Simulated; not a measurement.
## HfO2 (Fm-3m): optical mode 2 T1u to Eu pair part against strain, fitted and tested on a withheld row

System: HfO2 (Fm-3m), 2 O and 1 Hf in the cell. From the study “HfO2 (Fm-3m) under uniaxial strain along [001]”.

Method: DFT LDA, scalar-relativistic, plane waves, PAW; PAW set soft_1. Settings shared by all rows: cutoff 420 eV. These are harmonic frequencies at zero temperature: anharmonic shifts, linewidths and thermal expansion are left out. Spin-orbit coupling is left out, which can matter for the heavy elements here. The PAW files were made for PBE; the program adapts parts of them to the functional of the run, but their partial waves stay those of PBE, an approximation that was not tested in this session. Only the zone centre was solved, so an instability at another wavevector cannot show here.

Without the LO-TO term; optical modes are counted from below at rest and tracked from member to member by their patterns, and modes that stay within 0.3 cm⁻¹ of each other stand once; the edges not held and the atoms are relaxed in each cell.

The table, with one value held back:

```csv
strain (%),optical mode 2 T1u to Eu pair part (cm⁻¹)
-4,?
-3,265.62
-2,260.22
-1,254.46
0,248.35
1,241.92
2,235.15
3,228.00
4,220.46
```

Fit the rows given and predict the optical mode 2 T1u to Eu pair part at strain = -4 %.

**Law.** A mode that keeps its pattern shifts smoothly with strain, linearly at first; a cubic holds the slope and its change. In symbols, ω = c0 + c1 x + c2 x² + c3 x³, x in %, with optical mode 2 T1u to Eu pair part in cm⁻¹.

**Fit.** Least squares on 8 rows gives c0 = 248.365, c1 = -6.2604, c2 = -0.17288 and c3 = -0.0014141.

```csv
strain (%),computed,fit,computed − fit
-3,265.62,265.628,-0.008
-2,260.22,260.206,0.014
-1,254.46,254.454,0.006
0,248.35,248.365,-0.015
1,241.92,241.930,-0.010
2,235.15,235.141,0.009
3,228.00,227.990,0.010
4,220.46,220.467,-0.007
```

At zero strain the mode shifts by -6.26 cm⁻¹, or -2.52 %, for each percent of strain.

**Prediction.** At strain = -4 % the law predicts 270.731 cm⁻¹. The computed value is 270.70 cm⁻¹, 0.031 below the prediction (under 0.1 % of it). The row lies beyond the fitted rows, so this is an extrapolation. The miss is 3 times the rms residual of the fit, 0.010.

Measured cost of this study's runs, whether or not they are used above (LDA, HfO2, 3 atoms, cutoff 420 eV), all on 8 threads of Arm Neoverse N1, shared host:

| run | k-mesh | runs | wall time |
| --- | --- | --- | --- |
| cell relaxation | 6×6×6 | 1 | 2.2 s |
| cell relaxation | 8×8×8 | 10 | 1.7 to 4.8 s each |
| DFPT phonons | 8×8×8 | 9 | 11 to 49 s each |

[Logs are printed without paths, hosts, clocks, repeated set-up lines and the standing remarks that a program may print on its own settings, such as how far it seeks lower states.]

[Hosts, paths, dates, database ids (printed as entryN), source tags and the programs' standing remarks are cut or masked in the printed files.]
